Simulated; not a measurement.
**W2C: what the settings do to the optical spectrum**

Settings are changed, step by step, from a base run on W2C.

Method: DFT, PBE, plane-wave PAW, default files, scalar-relativistic, independent-particle optical response without local fields.

This is a report of a sequence of runs, with most program output left out.

## (1) The starting structure

It takes space group P-3m1 (No. 164, trigonal). The conventional cell has a = 3.070 Å, b = 3.070 Å, c = 4.678 Å, α = 90.00°, β = 90.00°, γ = 120.00°. Nearest to W lie 3 C at 2.13 Å. Nearest to C lie 6 W at 2.13 Å. Farther neighbours are not listed.

## (2) Spectrum

With the density converged, the vertical transitions are summed over the zone.

The input, input.yaml:

```yaml
crystal:
  lattice:
    - [3.070045642, 0.0, 0.0]
    - [-1.535022821, 2.6587375167, 0.0]
    - [0.0, 0.0, 4.678428]
  atoms:
    - { symbol: W, position: [0.6666666667, 0.3333333333, 0.253669] }
    - { symbol: W, position: [0.3333333333, 0.6666666667, 0.746331] }
    - { symbol: C, position: [0.0, 0.0, 0.0] }
kpoints:
  mp_grid: { grid: [11, 11, 6] }
scf:
  occupations: { method: fermi_dirac, width: 0.05 }
hamiltonian:
  xc: pbe
  pseudopotentials: { kind: paw }
output:
  optics:
    e_range: [0, 20]
    de: 0.05
    sigma: 0.1
    drude_damping: 0.03
    nscf_kmesh: { grid: [15, 15, 7] }
    bands: { spectra_wanted_up_to: 20 }
```

Started as:

```
dft run input.yaml --threads 4 --pin off --max-ram 8192MiB --backend cpu --events-out ev --progress --plain --runs-dir out
```

Elapsed: 58 s, on 4 threads of Intel Xeon Platinum 8488C (Sapphire Rapids), shared host; peak memory 1.4 GiB; 3.8 min of CPU time.

Read-outs, printed or worked out from the files:

| Property | Result |
| --- | --- |
| main peak of the optical conductivity above 1 eV, first axis | 4.397 eV |
| Drude plasma energy, first axis | 6.383 eV |
| bands summed | 43 |
| spectra valid up to | 31.18 eV |
| program's estimate of the k-sum error in Im epsilon | 0.14 % |
| electrons in the f-sum | 28.41 |

The Im ε has structure finer than the step of the table below, so its rows give means over 0.5 eV, whole bins alone (the curve runs from 0.3 to 20 eV). Peaks (eV: height): E ∥ x or y 0.80: 73.6; E ∥ z 0.75: 61.1, 2.20: 29.7.

Im ε against photon energy; means over each step:

```
photon energy (eV)  E ∥ x or y  E ∥ z
               1.0        54.6   38.9
               1.5        32.6   22.2
               2.0        21.2   19.4
               2.5        13.6   17.0
               3.0        15.2   15.3
               3.5        16.6   15.5
               4.0        18.7   11.5
               4.5        17.3   11.3
               5.0        15.2   10.2
               5.5        10.8   10.3
               6.0        8.94   11.1
               6.5        7.81   12.3
               7.0        5.81   10.8
               7.5        6.85   10.7
               8.0        6.60   8.75
               8.5        6.36   7.36
               9.0        6.52   5.71
               9.5        6.22   5.46
              10.0        6.20   4.93
              10.5        4.63   4.10
              11.0        3.63   3.41
              11.5        3.43   2.90
              12.0        3.28   2.93
              12.5        3.62   3.29
              13.0        3.97   3.57
              13.5        3.36   3.54
              14.0        2.89   3.43
              14.5        3.20   4.03
              15.0        2.69   3.44
              15.5        1.82   2.29
              16.0        1.52   1.73
              16.5        1.35   1.50
              17.0        1.20   1.08
              17.5        1.15   1.00
              18.0       0.984  0.905
              18.5       0.889  0.727
              19.0       0.942  0.706
              19.5       0.990  0.768
```

## (3) Functional LDA

The cell stays as it is, so only the potential changes with the functional.

This step: DFT, LDA, plane-wave PAW, default files, scalar-relativistic, independent-particle optical response without local fields.

input.yaml, as its differences from that of step 2:

```diff
@@ -14,3 +14,3 @@
 hamiltonian:
-  xc: pbe
+  xc: lda
   pseudopotentials: { kind: paw }
```

Wall time 58 s (4 threads); peak memory 1.4 GiB; 3.8 min of CPU time.

Read-outs, printed or worked out from the files:

| Quantity | Value |
| --- | --- |
| main peak of the optical conductivity above 1 eV, first axis | 4.366 eV |
| Drude plasma energy, first axis | 6.362 eV |
| spectra valid up to | 31.24 eV |
| program's estimate of the k-sum error in Im epsilon | 0.13 % |

The Im ε, E ∥ x or y has structure finer than the step of the table below, so its rows give means over 0.5 eV, whole bins alone (the curve runs from 0.3 to 20 eV). Peaks (eV: height): base run 0.80: 73.6; functional LDA 0.85: 70.0.

The runs together, line E ∥ x or y. Im ε, E ∥ x or y against photon energy; means over each step:

```
photon energy (eV)  base run  functional LDA
               1.0      54.6            54.4
               1.5      32.6            33.2
               2.0      21.2            21.6
               2.5      13.6            14.1
               3.0      15.2            15.5
               3.5      16.6            17.5
               4.0      18.7            19.4
               4.5      17.3            17.7
               5.0      15.2            15.1
               5.5      10.8            10.5
               6.0      8.94            9.13
               6.5      7.81            7.40
               7.0      5.81            5.82
               7.5      6.85            6.94
               8.0      6.60            6.61
               8.5      6.36            6.42
               9.0      6.52            6.58
               9.5      6.22            6.29
              10.0      6.20            5.89
              10.5      4.63            4.39
              11.0      3.63            3.52
              11.5      3.43            3.34
              12.0      3.28            3.22
              12.5      3.62            3.54
              13.0      3.97            3.75
              13.5      3.36            3.41
              14.0      2.89            2.90
              14.5      3.20            3.10
              15.0      2.69            2.86
              15.5      1.82            1.81
              16.0      1.52            1.42
              16.5      1.35            1.31
              17.0      1.20            1.21
              17.5      1.15            1.17
              18.0     0.984           0.990
              18.5     0.889           0.895
              19.0     0.942           0.951
              19.5     0.990           0.995
```

The conductivity's main peak above 1 eV goes from 4.40 to 4.37 eV and the Drude plasma energy along the first axis goes from 6.38 to 6.36 eV, at about the same cost.

## (4) Spin-orbit coupling

Does spin-orbit coupling matter here? It needs spinor wave functions, so it costs several times more.

This step: DFT, PBE, plane-wave PAW, default files, with spin-orbit coupling, independent-particle optical response without local fields.

input.yaml, as its differences from that of step 3:

```diff
@@ -14,4 +14,7 @@
 hamiltonian:
-  xc: lda
-  pseudopotentials: { kind: paw }
+  xc: pbe
+  pseudopotentials: { kind: paw_fr }
+magnetization:
+  noncollinear: true
+  spin_orbit: true
 output:
```

Elapsed: 8.7 min, on 4 threads; peak memory 4.4 GiB; 34 min of CPU time.

Read-outs, printed or worked out from the files:

```
main peak of the optical conductivity above 1 eV, first axis : 4.410 eV
Drude plasma energy, first axis                              : 6.196 eV
bands summed                                                 : 86
spectra valid up to                                          : 31.22 eV
electrons in the f-sum                                       : 28.40
```

The Im ε, E ∥ x or y has structure finer than the step of the table below, so its rows give means over 1 eV, whole bins alone (the curve runs from 0.3 to 20 eV). Peaks (eV: height): base run 0.8: 73.6.

The runs together, line E ∥ x or y. The Im ε, E ∥ x or y by photon energy; means over each step:

```
photon energy (eV)  base run  spin-orbit coupling
                 1      51.8                 55.5
                 2      21.7                 20.8
                 3      14.9                 14.5
                 4      18.2                 17.9
                 5      14.5                 14.6
                 6      9.15                 9.09
                 7      6.36                 6.49
                 8      6.70                 6.65
                 9      6.32                 6.27
                10      5.94                 5.98
                11      3.75                 3.86
                12      3.34                 3.35
                13      3.83                 3.83
                14      3.06                 3.14
                15      2.61                 2.51
                16      1.52                 1.57
                17      1.23                 1.24
                18     0.991                0.996
                19     0.937                0.957
```

The conductivity's main peak above 1 eV goes from 4.40 to 4.41 eV and the Drude plasma energy along the first axis goes from 6.38 to 6.20 eV, at 9.0 times the base run's time.

## (5) Cost and result

Times are for 4 threads of Intel Xeon Platinum 8488C (Sapphire Rapids), shared host. Results by setting:

```
no.                  run  Drude plasma energy, first axis (eV)  main peak of the optical conductivity above 1 eV, first axis (eV)     time  memory (GiB)
  1             spectrum                                 6.383                                                              4.397     58 s           1.4
  2       functional LDA                                 6.362                                                              4.366     58 s           1.4
  3  spin-orbit coupling                                 6.196                                                              4.410  8.7 min           4.4
```

## (6) Summary of results

```yaml
main_peak_of_the_optical_conductivity_above_1_ev_first_axis: 4.40 eV
drude_plasma_energy_first_axis: 6.38 eV
```

What this shows: The Drude plasma energy along the first axis moves most in “spin-orbit coupling” (-3 %). It changes by under 1 % in “functional LDA”. Along x the bare Drude plasma energy is 6.4 eV; Re ε first rises through zero at 2.55 eV, far lower, because interband transitions screen the carriers. Im ε is 13 there, so the loss peak at that energy is weak. Across the runs of step 5 the Drude plasma energy, first axis runs from 6.20 eV (spin-orbit coupling) to 6.38 eV (spectrum), while the wall time spans a factor of 9.0. In the base run ε includes the program's bounded estimate of what the bands above those summed add. The carriers' damping of 0.03 eV is typed, not computed; at 0.8 eV the carriers give 3 % of Im ε along the first axis; the rest comes from the sum over bands, which at low energy also holds close bands and the noise of the mesh. Spin-orbit coupling is left out of the base run although heavy atoms are present. The Fermi-Dirac width of 0.05 eV acts as an electron temperature of 580 K in the carriers' term.

[Logs are printed without paths, hosts, clocks, repeated set-up lines and the standing remarks that a program may print on its own settings, such as how far it seeks lower states.]

[Hosts, paths, dates, database ids (printed as entryN), source tags and the programs' standing remarks are cut or masked in the printed files.]
